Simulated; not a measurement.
# Charge state 0 of Tl_Mg in MgF2 (P4_2/mnm)

Aim: the structure, spin and electronic states of Tl_Mg in MgF2 (P4_2/mnm) with charge 0. The model is a cell of 72 host atoms with 1 Mg taken out and 1 Tl put in.

Program: an electronic-structure code. Level of theory: plane-wave PAW DFT, PBEsol; relaxation and single points of a defect supercell. Results are calculated unless marked as measured.

**1. The structure**

The cell holds 72 atoms: 23 Mg, 48 F and 1 Tl. Cell: a = 9.279 Å, b = 9.279 Å, c = 9.191 Å, α = 90.0°, β = 90.0°, γ = 90.0°. It derives from MgF2 (space group P4_2/mnm). Nearest the centre at fractional (0.500, 0.500, 0.667): Tl68 at 0.00 Å, F15 at 1.99 Å, F71 at 1.99 Å, F28 at 2.00 Å, F54 at 2.00 Å, F34 at 2.00 Å, F48 at 2.00 Å, Mg62 at 3.06 Å.

As a file:

```xyz
72
Lattice="9.2787 0.0000 0.0000 0.0000 9.2787 0.0000 0.0000 0.0000 9.1909" Properties=species:S:1:pos:R:3 pbc="T T T"
Mg    2.3197    2.3197    1.5318
Mg    0.0000    0.0000    0.0000
F     3.2315    3.2315    0.0000
F     3.7276    0.9118    1.5318
F     1.4079    1.4079    0.0000
F     0.9118    3.7276    1.5318
Mg    2.3197    2.3197    4.5955
Mg    0.0000    0.0000    3.0636
F     3.2315    3.2315    3.0636
F     3.7276    0.9118    4.5955
F     1.4079    1.4079    3.0636
F     0.9118    3.7276    4.5955
Mg    2.3197    2.3197    7.6591
Mg    0.0000    0.0000    6.1273
F     3.2315    3.2315    6.1273
F     3.7276    0.9118    7.6591
F     1.4079    1.4079    6.1273
F     0.9118    3.7276    7.6591
Mg    2.3197    6.9591    1.5318
Mg    0.0000    4.6394    0.0000
F     3.2315    7.8709    0.0000
F     3.7276    5.5512    1.5318
F     1.4079    6.0472    0.0000
F     0.9118    8.3669    1.5318
Mg    2.3197    6.9591    4.5955
Mg    0.0000    4.6394    3.0636
F     3.2315    7.8709    3.0636
F     3.7276    5.5512    4.5955
F     1.4079    6.0472    3.0636
F     0.9118    8.3669    4.5955
Mg    2.3197    6.9591    7.6591
Mg    0.0000    4.6394    6.1273
F     3.2315    7.8709    6.1273
F     3.7276    5.5512    7.6591
F     1.4079    6.0472    6.1273
F     0.9118    8.3669    7.6591
Mg    6.9591    2.3197    1.5318
Mg    4.6394    0.0000    0.0000
F     7.8709    3.2315    0.0000
F     8.3669    0.9118    1.5318
F     6.0472    1.4079    0.0000
F     5.5512    3.7276    1.5318
Mg    6.9591    2.3197    4.5955
Mg    4.6394    0.0000    3.0636
F     7.8709    3.2315    3.0636
F     8.3669    0.9118    4.5955
F     6.0472    1.4079    3.0636
F     5.5512    3.7276    4.5955
Mg    6.9591    2.3197    7.6591
Mg    4.6394    0.0000    6.1273
F     7.8709    3.2315    6.1273
F     8.3669    0.9118    7.6591
F     6.0472    1.4079    6.1273
F     5.5512    3.7276    7.6591
Mg    6.9591    6.9591    1.5318
Mg    4.6394    4.6394    0.0000
F     7.8709    7.8709    0.0000
F     8.3669    5.5512    1.5318
F     6.0472    6.0472    0.0000
F     5.5512    8.3669    1.5318
Mg    6.9591    6.9591    4.5955
Mg    4.6394    4.6394    3.0636
F     7.8709    7.8709    3.0636
F     8.3669    5.5512    4.5955
F     6.0472    6.0472    3.0636
F     5.5512    8.3669    4.5955
Mg    6.9591    6.9591    7.6591
Tl    4.6394    4.6394    6.1273
F     7.8709    7.8709    6.1273
F     8.3669    5.5512    7.6591
F     6.0472    6.0472    6.1273
F     5.5512    8.3669    7.6591
```

Known beforehand: the electronic dielectric constant, (2.03, 2.03, 2.06), and the static one, (5.73, 5.73, 4.84), from a response run on this crystal (DFPT, PBEsol) at that run's own cell.

The cell's shortest repeat is 9.2 Å.

Spin is on, and the cell's moment is fixed at 1 μB.

**2. Relaxing the atoms, PBEsol**

Random displacements of about 0.05 Å break the site symmetry at the start, so that the relaxation can reach a distorted minimum if there is one. Forces are taken at one point at (¼, ¼, ¼). The electron count is odd, so at least one spin is unpaired; this run locks the moment at 1 μB.

The input, q0_M1.relax/input.yaml:

```yaml
crystal:
  lattice:
    - [4.63936861, 0.0, 0.0]
    - [0.0, 4.63936861, 0.0]
    - [0.0, 0.0, 3.06364118]
  atoms:
    - { symbol: Mg, position: [0.5, 0.5, 0.5] }
    - { symbol: Mg, position: [0.0, 0.0, 0.0] }
    - { symbol: F, position: [0.69653738, 0.69653738, 0.0] }
    - { symbol: F, position: [0.80346262, 0.19653738, 0.5] }
    - { symbol: F, position: [0.30346262, 0.30346262, 0.0] }
    - { symbol: F, position: [0.19653738, 0.80346262, 0.5] }
  supercell: [2, 2, 3]
  defects: [{ substitution: { at: 67, symbol: Tl } }]
basis:
  ecutwfc: 420
  xc_grid: 2
hamiltonian:
  xc: pbesol
  pseudopotentials: { kind: paw, paw: { folder: soft_1 }, xc_functional: pbe }
kpoints:
  mp_grid: { grid: [1, 1, 1], shift: [0.25, 0.25, 0.25] }
magnetization:
  spin_polarized: true
  initial_magnetization: 1
  spin_locking: { lock_magnetization: hard }
scf:
  occupations: { method: fixed }
  max_iter: 100
output:
  forces: true
  charged_corrections: { epsilon: [2.03, 2.03, 2.06], static_epsilon: [5.73, 5.73, 4.84] }
relax:
  f_tol: 0.02
  max_steps: 80
  random_displacement: { amplitude: 0.05, seed: 6950 }
checkpoint:
  write: "../q0_M1.relax.run"
  compress: false
  write_wavefunctions: true
  write_every: 100000
```

Command:

```console
> dft run input.yaml --threads 4 --pin off --max-ram 15073MiB --backend cpu --events-out ev --progress --plain --runs-dir out
```

Numbers of over 12 decimals in the logs are rounded to 6 here.

The log of the run:

```text
[... repeated set-up lines and file paths are left out, and long positions are rounded to six places ...]
Engine: dft, aarch64-unknown-linux-gnu
Pseudopotentials: kind: paw
Pseudopotential: Mg, paw, valence charge 10, recommended cutoff 420 eV (normal), soft_1/Mg.paw
Pseudopotential: F, paw, valence charge 7, recommended cutoff 420 eV (normal), soft_1/F.paw
Pseudopotential: Tl, paw, valence charge 13, recommended cutoff 420 eV (normal), soft_1/Tl.paw
Functional definition: PBEsol
  exchange = pbesol_x
  correlation = pbesol_c
Crystal: 72 atoms, lattice volume = 791.292 Å³
Basis set: ecut = 420 eV, 15483 PW (Γ), exchange–correlation on 128×128×128 points (8 copies of the dense FFT grid, shifted against one another)
Bands: 362, of which v1, the nominal top of the filled ones, is band 290 counted from 1 (289 counted from 0)
Symmetry: 1 space group operations
k-points: 1
Non-local potential: Mg, projectors of the file, l = 0: 3, l = 1: 2, l = 2: 1
Non-local potential: F, projectors of the file, l = 0: 2, l = 1: 2, l = 2: 1
Non-local potential: Tl, projectors of the file, l = 0: 2, l = 1: 2, l = 2: 2, l = 3: 1
PAW form: soft (Blöchl's): semilocal exchange-correlation on the pseudo side does not see the compensation charge
PAW frozen core: Mg, regenerated for the run's functional, and the local potential with it (the file was generated under x = pbe(κ = 0.804, μ = 0.219515), c = pbe(β = 0.066725))
PAW frozen core: F, regenerated for the run's functional, and the local potential with it (the file was generated under x = pbe(κ = 0.804, μ = 0.219515), c = pbe(β = 0.066725))
PAW frozen core: Tl, regenerated for the run's functional, and the local potential with it (the file was generated under x = pbe(κ = 0.804, μ = 0.219515), c = pbe(β = 0.066725))
PAW one-centre angular grid: Mg, 110 points (default); XC on 64 Gauss nodes
PAW one-centre angular grid: F, 110 points (default); XC on 64 Gauss nodes
PAW one-centre angular grid: Tl, 590 points (default); XC on 64 Gauss nodes
Initial density: superposition of atomic densities (chi_scale 0.1, normalization cell, long waves kept (reshape's long-wave potential 0.32 eV rms))
Starting moments: Σ|m| = 1 μB on 72 of 72 sites
Initial wavefunctions: pseudopotential atomic-orbital guess
Functional: x = pbesol(κ = 0.804, μ = 0.123457), c = pbesol(β = 0.046)
SCF iter   1: F=—  HF=-93831.661963 eV  |F-HF|=—  |Δ(HF+E_count)|=         —  Δρ=5.94e-2 (↑5.80e-2 ↓5.94e-2)  dr2=7.63e1  dr2_m=1.36e-1  M=1.000 μB ∫|m|=1.038 μB  β_m=0.30  ethr=3.10e-3  ⟨swp⟩=5.0  Hψ=2150  notcnv=0  defer=138
preconditioner: auto → Resta (q_TF=auto, 2.590 Å⁻¹)  ε∞=3.0  [insulator: Δε(μ)=2.066 eV  Ē_g=18.383 eV  n_scr=250 (ndim 8)  ℏωp=26.1 eV  f_vac=0.004  ε∞_Penn≈3.0]
spin=Collinear: Resta preconditioning applied to the charge; magnetization (m = ρ↑ − ρ↓) channel mixes plain (no charge-response kernel on spin).
SCF iter   2: F=—  HF=-93813.589871 eV  |F-HF|=—  |Δ(HF+E_count)|=    1.81e1  Δρ=3.46e-2 (↑3.34e-2 ↓3.46e-2)  dr2=2.96e1  dr2_m=5.75e-2  M=1.000 μB ∫|m|=1.035 μB  β_m=0.49  ethr=3.10e-3  ⟨swp⟩=2.5  Hψ=1316  notcnv=0  defer=137
SCF iter   3: F=—  HF=-93805.156971 eV  |F-HF|=—  |Δ(HF+E_count)|=    8.43e0  Δρ=9.84e-3 (↑9.47e-3 ↓9.84e-3)  dr2=3.46e0  dr2_m=2.10e-3  M=1.000 μB ∫|m|=1.043 μB  β_m=0.62  ethr=3.10e-3  ⟨swp⟩=3.0  Hψ=1320  notcnv=0  defer=140
SCF iter   4: F=—  HF=-93804.352418 eV  |F-HF|=—  |Δ(HF+E_count)|=   8.05e-1  Δρ=2.33e-3 (↑2.28e-3 ↓2.33e-3)  dr2=2.05e-1  dr2_m=6.72e-5  M=1.000 μB ∫|m|=1.053 μB  β_m=0.71  ethr=5.97e-4  ⟨swp⟩=2.5  Hψ=1218  notcnv=0  defer=137
SCF iter   5: F=—  HF=-93804.349239 eV  |F-HF|=—  |Δ(HF+E_count)|=   3.18e-3  Δρ=7.83e-4 (↑7.83e-4 ↓7.59e-4)  dr2=1.30e-2  dr2_m=1.17e-5  M=1.000 μB ∫|m|=1.054 μB  β_m=0.86  ethr=3.54e-5  ⟨swp⟩=2.0  Hψ=1264  notcnv=0  defer=141
SCF iter   6: F=—  HF=-93804.361056 eV  |F-HF|=—  |Δ(HF+E_count)|=   1.18e-2  Δρ=5.55e-4 (↑5.45e-4 ↓5.55e-4)  dr2=5.30e-3  dr2_m=2.58e-6  M=1.000 μB ∫|m|=1.053 μB  β_m=0.70  ethr=2.25e-6  ⟨swp⟩=2.0  Hψ=986  notcnv=0  defer=141
SCF iter   7: F=—  HF=-93804.362021 eV  |F-HF|=—  |Δ(HF+E_count)|=   9.65e-4  Δρ=7.92e-5 (↑7.92e-5 ↓7.69e-5)  dr2=1.27e-4  dr2_m=1.88e-7  M=1.000 μB ∫|m|=1.053 μB  β_m=0.85  ethr=9.15e-7  ⟨swp⟩=2.0  Hψ=986  notcnv=0  defer=141
SCF iter   8: F=—  HF=-93804.362264 eV  |F-HF|=—  |Δ(HF+E_count)|=   2.42e-4  Δρ=2.39e-5 (↑2.28e-5 ↓2.39e-5)  dr2=1.05e-5  dr2_m=7.01e-8  M=1.000 μB ∫|m|=1.053 μB  β_m=0.82  ethr=2.19e-8  ⟨swp⟩=2.0  Hψ=982  notcnv=0  defer=141
SCF iter   9: F=-93804.362267 eV  HF=-93804.362269 eV  |F-HF|=1.50e-6  |Δ(HF+E_count)|=   5.26e-6  Δρ=1.35e-5 (↑1.29e-5 ↓1.35e-5)  dr2=3.14e-6  dr2_m=1.39e-8  M=1.000 μB ∫|m|=1.053 μB  ethr=1.73e-9  ⟨swp⟩=4.0  Hψ=1708  notcnv=0
SCF 1 converged in 9 iterations: F = -93804.362267 eV  dr2 = 3.14e-6
  greatest PAW one-centre occupation: 1.000 electrons in one spin orbital (limit 2), on the Mg atom at site 48 (counted from 0), in its partial waves of l = 0
relax step   1: F+E_penalty+E_count = -93804.36226737 eV  Δ(F+E_penalty+E_count) = +0.000e0 eV  max|allowed force component| = 5.145e0 eV/Å  Δτ_max = 0.0000 Å  (9 SCF iters, dr2 threshold 1.00e-5 eV, accepted)
[... the SCF cycles and remarks between the steps are left out from here to the last step ...]
relax step   2: F+E_penalty+E_count = -93808.33200841 eV  Δ(F+E_penalty+E_count) = -3.970e0 eV  max|allowed force component| = 1.594e0 eV/Å  Δτ_max = 0.1946 Å  (6 SCF iters, dr2 threshold 1.00e-4 eV, accepted)
relax step   3: F+E_penalty+E_count = -93809.26367405 eV  Δ(F+E_penalty+E_count) = -9.317e-1 eV  max|allowed force component| = 2.690e-1 eV/Å  Δτ_max = 0.1519 Å  (6 SCF iters, dr2 threshold 1.00e-4 eV, accepted)
relax step   4: F+E_penalty+E_count = -93809.27250298 eV  Δ(F+E_penalty+E_count) = -8.829e-3 eV  max|allowed force component| = 2.721e-2 eV/Å  Δτ_max = 0.0158 Å  (5 SCF iters, dr2 threshold 4.52e-6 eV, accepted)
SCF iter   1: F=—  HF=-93809.271099 eV  |F-HF|=—  |Δ(HF+E_count)|=         —  Δρ=1.35e-4 (↑1.28e-4 ↓1.35e-4)  dr2=2.47e-4  dr2_m=1.32e-6  M=1.000 μB ∫|m|=1.081 μB  β_m=0.30  ethr=4.49e-7  ⟨swp⟩=4.0  Hψ=1465  notcnv=0  defer=141
SCF iter   2: F=—  HF=-93809.271067 eV  |F-HF|=—  |Δ(HF+E_count)|=   3.20e-5  Δρ=9.65e-5 (↑9.19e-5 ↓9.65e-5)  dr2=1.27e-4  dr2_m=6.69e-7  M=1.000 μB ∫|m|=1.081 μB  β_m=0.65  ethr=4.26e-8  ⟨swp⟩=1.0  Hψ=774  notcnv=0  defer=134
SCF iter   3: F=—  HF=-93809.271053 eV  |F-HF|=—  |Δ(HF+E_count)|=   1.35e-5  Δρ=7.36e-6 (↑7.15e-6 ↓7.36e-6)  dr2=8.68e-7  dr2_m=1.88e-9  M=1.000 μB ∫|m|=1.081 μB  β_m=0.69  ethr=2.20e-8  ⟨swp⟩=2.0  Hψ=1030  notcnv=0  defer=134
SCF iter   4: F=—  HF=-93809.272903 eV  |F-HF|=—  |Δ(HF+E_count)|=   1.85e-3  Δρ=3.92e-6 (↑3.65e-6 ↓3.92e-6)  dr2=2.33e-7  dr2_m=8.07e-10  M=1.000 μB ∫|m|=1.081 μB  β_m=0.69  ethr=1.73e-11  ⟨swp⟩=4.0  Hψ=2273  notcnv=0
SCF iter   5: F=-93809.272903 eV  HF=-93809.272903 eV  |F-HF|=4.95e-9  |Δ(HF+E_count)|=   2.49e-8  Δρ=1.03e-6 (↑9.71e-7 ↓1.03e-6)  dr2=2.40e-8  dr2_m=9.25e-11  M=1.000 μB ∫|m|=1.081 μB  ethr=1.73e-11  ⟨swp⟩=3.5  Hψ=1829  notcnv=0
SCF 5 converged in 5 iterations: F = -93809.272903 eV  dr2 = 2.40e-8
relax step   5: F+E_penalty+E_count = -93809.27290265 eV  Δ(F+E_penalty+E_count) = -3.997e-4 eV  max|allowed force component| = 5.574e-3 eV/Å  Δτ_max = 0.0016 Å  (5 SCF iters, accepted)
NSCF: frozen V_eff on 1 k-points
the band table was solved once a step of the walk had ended and its energy, with any forces and stress, was formed, with the checks that follow a solve (3027 applications of the Hamiltonian). They found nothing against the state; [...]
SCF converged after 5 iterations
Magnetization: 1.0000 μB (290.0000 up, 289.0000 down)
Absolute magnetization: 1.0463 μB (∫|ρ↑−ρ↓|, with the PAW one-centre terms)
Spin contamination: 0.0004 ħ² per cell (⟨S²⟩ above its minimum at these occupations)
Per-site moments (μB) at R_I (Å): [(3.1867721148614266e-5, 0.819264), (6.290986483600735e-6, 0.812609), (0.000592678, 0.819784), [... 69 left out ...]
Free energy (F): -93809.272903 eV
Harris-Foulkes:  -93809.272903 eV  (|F-HF|=4.95e-9)
Internal energy: -93809.272903 eV  (E = F + TS)
E sigma→0 (E₀):  -93809.272903 eV
Fermi energy:    5.761835 (↑ 5.761835, ↓ 2.417174) eV
--- Per-component energies (eV) ---
  E_band       = -9435.802333
  E_kinetic    = 11456.362729
  E_local      = -65452.158183  (includes V_loc(G=0)·N_el)
  E_nonlocal   = 9014.944418
  E_hartree    = 22956.056898
  E_xc         = -4465.729757
  E_vxc        = -5653.849604  (∫ρ·V_xc dr)
  E_paw        = -26226.752690  (= ΣΔE_a)
  E_vpaw       = -4713.244863  (= ΣTr[D̂ρ^β])
  E_aug_tail   = 0.028738  (compensation charges beyond the density's cutoff)
  E_ewald      = -41095.454471
  E_core_change = 3.429414  (= ΣΔE_core)
  E_smearing   = -0.000000  (= −TS)
  E_closure    = -0.000000  (closes the sum)
  Σ components = -93809.272903   (vs F -93809.272903, Δ=0.00e0)
--- Forces (eV/Å), atoms counted from 1 ---
  atom   1  Mg    -0.00037699     0.00061927     0.00030158
  atom   2  Mg    -0.00038427     0.00121264    -0.00254277
  [... 12 atoms left out ...]
  atom  15  F     -0.00205151    -0.00071415     0.00097912
  [... 12 atoms left out ...]
  atom  28  F     -0.00201800     0.00031632     0.00166594
  [... 5 atoms left out ...]
  atom  34  F      0.00187455     0.00388533    -0.00152063
  atom  35  F      0.00022810     0.00050792     0.00069243
  [... 12 atoms left out ...]
  atom  48  F      0.00019854    -0.00064309    -0.00112968
  [... 5 atoms left out ...]
  atom  54  F      0.00102788     0.00164351    -0.00274046
  [... 1 atom left out ...]
  atom  56  Mg    -0.00236692    -0.00196336    -0.00278971
  [... 5 atoms left out ...]
  atom  62  Mg     0.00326097     0.00352981     0.00387270
  [... 5 atoms left out ...]
  atom  68  Tl    -0.00020952    -0.00198773     0.00010193
  [... 2 atoms left out ...]
  atom  71  F      0.00019564     0.00238357    -0.00029428
  [... 1 atom left out ...]
  max |Σ_I F_I| component: 2.31e-5 eV/Å
--- Band table (eV) ---
  k-point 0 ↑: bands = ["-68.0185", "-68.0181", "-67.9319", "-67.9315", [... 354 left out ...] "18.1004", "18.1646", "18.1701", "18.2166"]
  k-point 0 ↓: bands = ["-68.0185", "-68.0181", "-67.9315", "-67.9311", [... 354 left out ...] "18.1069", "18.1805", "18.1867", "18.2216"]
--- Relaxed structure (5 steps of the walk, 5 accepted, 0 SCFs on fresh bases) ---
  F+E_penalty+E_count = -93809.27290265 eV   max|allowed force component| = 5.574e-3 eV/Å
  atoms:
    - { symbol: Mg, position: [0.251357, 0.251209, 0.166987] }
    - { symbol: Mg, position: [0.000380, -0.000113, 0.002644] }
    [... 12 atoms left out ...]
    - { symbol: F, position: [0.328777, 0.330243, 0.666923] }
    [... 12 atoms left out ...]
    - { symbol: F, position: [0.391795, 0.608629, 0.470035] }
    [... 5 atoms left out ...]
    - { symbol: F, position: [0.391421, 0.608286, 0.863999] }
    - { symbol: F, position: [0.154758, 0.650761, 0.666957] }
    [... 12 atoms left out ...]
    - { symbol: F, position: [0.609414, 0.390619, 0.468357] }
    [... 5 atoms left out ...]
    - { symbol: F, position: [0.609305, 0.390433, 0.865728] }
    [... 1 atom left out ...]
    - { symbol: Mg, position: [0.500124, 0.500144, 0.008198] }
    [... 5 atoms left out ...]
    - { symbol: Mg, position: [0.500032, 0.500062, 0.325809] }
    [... 5 atoms left out ...]
    - { symbol: Tl, position: [0.501869, 0.498583, 0.667035] }
    [... 2 atoms left out ...]
    - { symbol: F, position: [0.670329, 0.671466, 0.667003] }
    [... 1 atom left out ...]
```

Elapsed: 2.3 min, on 4 threads of Arm Neoverse V1, shared host; peak memory 3.2 GiB; 8.9 min of CPU time.

Relaxation path:

```csv
step,energy less that of the first step (eV),largest force component (eV/Å)
1,0.0000,5.1449
2,-3.9697,1.5943
3,-4.9014,0.2690
4,-4.9102,0.0272
5,-4.9106,0.0056
```

The atoms that moved most (Å, from the sites as typed, ahead of the random displacement, the mean shift of all atoms taken out):

```csv
atom,dx,dy,dz,length
F54,0.100,-0.105,0.295,0.328
F48,0.101,-0.103,-0.294,0.327
F34,-0.098,0.093,0.279,0.310
F28,-0.095,0.096,-0.278,0.309
F71,0.170,0.183,0.000,0.250
F15,-0.184,-0.167,-0.001,0.248
Mg67,0.068,0.071,0.037,0.105
Mg61,0.067,0.070,-0.038,0.104
```

The largest force component ends at 0.0056 eV/Å, within the tolerance of 0.02 eV/Å. The energy fell by 4.91 eV, counted from the randomly displaced start.

Neighbours of Tl68 at the end:

```csv
atom,distance (Å)
F71,2.240
F15,2.240
F48,2.309
F54,2.310
F34,2.316
F28,2.316
Mg56,3.136
Mg62,3.136
```

[end of part 1 of 2]

[Logs are printed without paths, hosts, clocks, repeated set-up lines and the standing remarks that a program may print on its own settings, such as how far it seeks lower states.]

[Hosts, paths, dates, database ids (printed as entryN), source tags and the programs' standing remarks are cut or masked in the printed files.]

[A defect's name tells the site on which it was built; relaxed atoms can leave that site.]

[For some hosts the program warned that the k-mesh of the response run may be too coarse for force constants and the static dielectric constant; such warnings are not shown here.]
